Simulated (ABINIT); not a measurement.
# Quasiparticle gap of MgTe (Fm-3m) in ABINIT, part 3 of 3

Aim: the G0W0 gap of MgTe (Fm-3m) on LDA, step by step.

ABINIT 10.8.3; LDA and many-body steps on it, plane waves. Known limits of the many-body steps: not at the basis limit; no spin-orbit coupling; coarse k mesh.

So far. Step 4 (Empty states on the mesh, 4×4×4 mesh, 60 bands): On this mesh the gap is 0.356 eV. Step 5 (Screening, 4×4×4 mesh, 56 bands, screening to 108.8 eV): Local fields lower ε∞ by 13 %. On a Γ-centred mesh this coarse the value itself is usually too large, while a short band sum pulls it down.

### 6. Self-energy, 4×4×4 mesh, 56 bands, screening to 108.8 eV

The self-energy is evaluated for the states that the input lists, and the levels follow from it, in one-shot runs by the linearised quasiparticle equation.

This step: G0W0 on LDA, plane waves, norm-conserving pseudopotentials.

Contents of run.abi:

```
acell 3*1.0 Angstrom
rprim 
  -0.000000000000 2.972395220000 2.972395220000
  2.972395220000 0.000000000000 2.972395220000
  2.972395220000 2.972395220000 0.000000000000
ntypat 2
znucl 12 52
natom 2
typat 1 2
xred 
  0.000000000000 0.000000000000 0.000000000000
  0.500000000000 0.500000000000 0.500000000000
pp_dirpath "pseudos"
pseudos "Mg.upf, Te.upf"
ecut 39
ngkpt 4 4 4
nshiftk 1
shiftk 0 0 0
kptopt 1
chksymbreak 0
istwfk *1
occopt 1
irdwfk 1
optdriver 4
nband 56
gwcalctyp 0
ecutsigx 39
symsigma 1
nkptgw 2
kptgw 
  0.0000000000 0.0000000000 0.0000000000
  0.5000000000 0.5000000000 0.0000000000
bdgw 
  15 21
  16 19
ecuteps 4
irdscr 1
ppmodel 1
indata_prefix "in"
outdata_prefix "out"
tmpdata_prefix "tmp"
```

Command:

```console
OMP_NUM_THREADS=1 mpirun -n 8 abinit run.abi > log
```

Numbers of over 12 decimals in the logs are rounded to 6 here.

The program printed:

```text
.Version 10.8.3 of ABINIT. v10.8.2 released Aug 2026.

 Symmetries : space group Fm -3 m (#225); Bravais cF (face-center cubic)
[... echo of the input left out ...]
== DATASET  1 ==================================================================
-   mpi_nproc: 8, omp_nthreads: 1 (-1 if OMP is not activated)

--- !DatasetInfo
iteration_state: {dtset: 1, }
dimensions: {natom: 2, nkpt: 8, mband: 56, nsppol: 1, nspinor: 1, nspden: 1, mpw: 4156, }
cutoff_energies: {ecut:  39.0, pawecutdg:  -1.0, }
electrons: {nelect:   3.40000000E+01, charge:   0.00000000E+00, occopt:   1.00000000E+00, tsmear:   1.00000000E-02, }

 SIGMA: Calculation of the GW corrections

 Based on a program developped by R.W. Godby, V. Olevano, G. Onida, and L. Reining.
 Incorporated in ABINIT by V. Olevano, G.-M. Rignanese, and M. Torrent.
.Using double precision arithmetic ; gwpc =  8

[... cell and pseudopotentials left out ...]
--------------------------------------------------------------------------------

 ==== K-mesh for the wavefunctions ====
 Number of points in the irreducible wedge :     8
[... list of points left out ...]
 Together with 48 symmetry operations and time-reversal symmetry
 yields    64 points in the full Brillouin Zone.

 ==== Q-mesh for screening function ====
 Number of points in the irreducible wedge :     8
[... list of points left out ...]
 Together with 48 symmetry operations and time-reversal symmetry
 yields    64 points in the full Brillouin Zone.

 vcoul_init : cutoff-mode = AUXILIARY_FUNCTION
 q-points for optical limit:   1
     1)      0.000010    0.000020    0.000030
 setmesh: FFT mesh size selected  =    45x   45x   45
          total number of points  =        91125

 Number of electrons calculated from density =   34.0000; Expected =   34.0000
 average of density, n =  0.095925
 r_s =    1.3552
 omega_plasma =   29.8760 [eV]

 === KS Band Gaps ===
  >>>> For spin  1
   Minimum direct gap =   2.0004 [eV], located at k-point      :   0.0000  0.0000  0.0000
   Fundamental gap    =   0.3557 [eV], Top of valence bands at :   0.0000  0.0000  0.0000
                                       Bottom of conduction at :   0.5000  0.5000  0.0000
 SIGMA fundamental parameters:
 PLASMON POLE MODEL  1
 number of plane-waves for SigmaX                 4111
 number of plane-waves for SigmaC and W            137
 number of plane-waves for wavefunctions          4111
 number of bands                                    56
 number of independent spin polarizations            1
 number of spinorial components                      1
 number of k-points in IBZ                           8
 number of q-points in IBZ                           8
 number of symmetry operations                      48
 number of k-points in BZ                           64
 number of q-points in BZ                           64
 number of frequencies for dSigma/dE                 9
 frequency step for dSigma/dE [eV]                0.25
 number of omega for Sigma on real axis              0
 max omega for Sigma on real axis  [eV]           0.00
 zcut for avoiding poles [eV]                     0.10

 EPSILON^-1 parameters (SCR file):
 dimension of the eps^-1 matrix on file            137
 dimension of the eps^-1 matrix used               137
 number of plane-waves for wavefunctions          4111
 number of bands                                    56
 number of q-points in IBZ                           8
 number of frequencies                               2
 number of real frequencies                          1
 number of imag frequencies                          1

 matrix elements of self-energy operator (all in [eV])

 Perturbative Calculation

--- !SelfEnergy_ee
iteration_state: {dtset: 1, }
kpoint     : [   0.000,    0.000,    0.000, ]
spin       : 1
KS_gap     :    2.000
QP_gap     :    3.043
Delta_QP_KS:    1.043
data: !SigmaeeData |
     Band     E0 <VxcDFT>   SigX SigC(E0)      Z dSigC/dE  Sig(E)    E-E0       E
       15   5.424 -13.278 -14.991   1.643   0.793  -0.260 -13.333  -0.055   5.369
       16   5.424 -13.278 -14.991   1.643   0.793  -0.260 -13.333  -0.055   5.369
       17   5.424 -13.278 -14.991   1.643   0.793  -0.260 -13.333  -0.055   5.369
       18   7.424 -12.181  -7.475  -3.474   0.803  -0.246 -11.193   0.988   8.412
       19  11.498  -9.045  -4.337  -4.030   0.801  -0.248  -8.502   0.544  12.042
       20  11.498  -9.045  -4.337  -4.030   0.801  -0.248  -8.502   0.544  12.042
       21  11.498  -9.045  -4.337  -4.030   0.801  -0.248  -8.502   0.544  12.042

--- !SelfEnergy_ee
iteration_state: {dtset: 1, }
kpoint     : [   0.500,    0.500,    0.000, ]
spin       : 1
KS_gap     :    2.163
QP_gap     :    3.043
Delta_QP_KS:    0.880
data: !SigmaeeData |
     Band     E0 <VxcDFT>   SigX SigC(E0)      Z dSigC/dE  Sig(E)    E-E0       E
       16   3.617 -11.998 -14.351   2.000   0.785  -0.274 -12.275  -0.277   3.340
       17   3.617 -11.998 -14.351   2.000   0.785  -0.274 -12.275  -0.277   3.340
       18   5.780 -10.268  -6.452  -3.065   0.804  -0.244  -9.665   0.603   6.383
       19   8.541  -8.367  -4.271  -3.615   0.810  -0.235  -7.977   0.389   8.931

== END DATASET(S) ==============================================================
================================================================================

 -outvars: echo values of variables after computation  --------
           etotal      0.0000000000E+00
            nband          56
             nkpt           8
          spgroup         225
 [... the other variables as echoed above ...]

 Calculation completed.
```

The job ended after 4.2 s (8 MPI ranks of Arm Neoverse V1, shared host; peak memory 1.5 GiB).

This step gave:

```
G0W0 gap on the points computed              : 1.014 eV
starting gap on the mesh                     : 0.3557 eV
k of the valence top                         : 0, 0, 0
k of the conduction bottom                   : 0.5, 0.5, 0
Z at the valence top                         : 0.793
Z at the conduction bottom                   : 0.804
least direct G0W0 gap on the computed points : 3.043 eV
```

The gap on the mesh goes from 0.36 eV to 1.01 eV, a correction of +0.66 eV.

Limits: finite bands, cutoff and mesh; no spin-orbit coupling; coarse k mesh. v1 is the top filled band, c1 the lowest empty one. Levels before and after the correction, in eV, zero at the valence-band top of each column:

|  | conduction bottom | valence top |
| --- | --- | --- |
| Kohn-Sham | 0.36 | 0.00 |
| G0W0 | 1.01 | 0.00 |

|  | level | energy (eV) |
| --- | --- | --- |
| Kohn-Sham | Γ v3-v1 | 0.000 |
| Kohn-Sham | Γ c1 | 2.000 |
| Kohn-Sham | Γ c2-c4 | 6.074 |
| Kohn-Sham | (0.5 0.5 0) v2-v1 | -1.807 |
| Kohn-Sham | (0.5 0.5 0) c1 | 0.356 |
| Kohn-Sham | (0.5 0.5 0) c2 | 3.118 |
| G0W0 | Γ v3-v1 | 0.000 |
| G0W0 | Γ c1 | 3.043 |
| G0W0 | Γ c2-c4 | 6.673 |
| G0W0 | (0.5 0.5 0) v2-v1 | -2.029 |
| G0W0 | (0.5 0.5 0) c1 | 1.014 |
| G0W0 | (0.5 0.5 0) c2 | 3.562 |

### 7. Where the time went

Times are wall times on 8 MPI ranks of Arm Neoverse V1, shared host, good to a factor of about two.

| step | time | share | memory (GiB) |
| --- | --- | --- | --- |
| ground state | 8.8 s | 21 % | 0.64 |
| bands along the symmetry lines | 12 s | 28 % | 0.58 |
| empty states on the mesh | 7 s | 17 % | 0.55 |
| screening | 10 s | 24 % | 1.4 |
| self-energy | 4.2 s | 10 % | 1.5 |

### 8. What came out

```yaml
lda_gap: 0.35 eV, indirect
g0w0_gap_on_the_mesh: 1.01 eV
gw_settings: 4×4×4 mesh, 56 bands, screening to 108.8 eV, Godby-Needs plasmon pole
known_limits: not at the basis limit; no spin-orbit coupling; coarse k mesh
```

In words: G0W0 moves the gap on the mesh from 0.36 eV to 1.01 eV (+0.66 eV), with Z of 0.79 and 0.80 at the edges. Local fields lower the RPA ε∞ on this mesh from 15.51 to 13.53; a Γ-centred mesh this coarse tends to raise both, most where the direct gap is narrow, while a short band sum lowers them. Only 2 of the mesh's irreducible points were corrected, so a valley elsewhere could overtake. Bands and cutoff are finite, so the gap is not at the basis limit. The miss can reach some tenths of an eV and take either sign; the mesh is an error of its own. In the G0W0 run levels were corrected at 2 k points alone, so a gap called «on the mesh» is the least over those, and an edge elsewhere would be missed. The 4×4×4 mesh is coarse for this cell, which bears on the long-range parts of exchange and screening. The many-body steps are scalar-relativistic: spin-orbit coupling is not in them.

[Paths, hosts, dates, memory and timing lines, banners, echoed tables and standing remarks are left out of the program output.]

[Logs are printed without paths, hosts, clocks, repeated set-up lines and the standing remarks that a program may print on its own settings, such as how far it seeks lower states.]

[Runs of the session that timed out or met a known fault of the program may be left out.]

[Hosts, paths, dates, database ids (printed as entryN), source tags and the programs' standing remarks are cut or masked in the printed files.]

[G0W0 gaps are taken among the corrected bands and points alone; a level outside them can change the order at an edge.]

[Where the unnamed code stands beside ABINIT at settings called matched, ABINIT's density can come from a denser mesh and the files from another edition; pairs whose starting gaps differed by over 0.03 eV were left out, so agreement reads better than it is.]
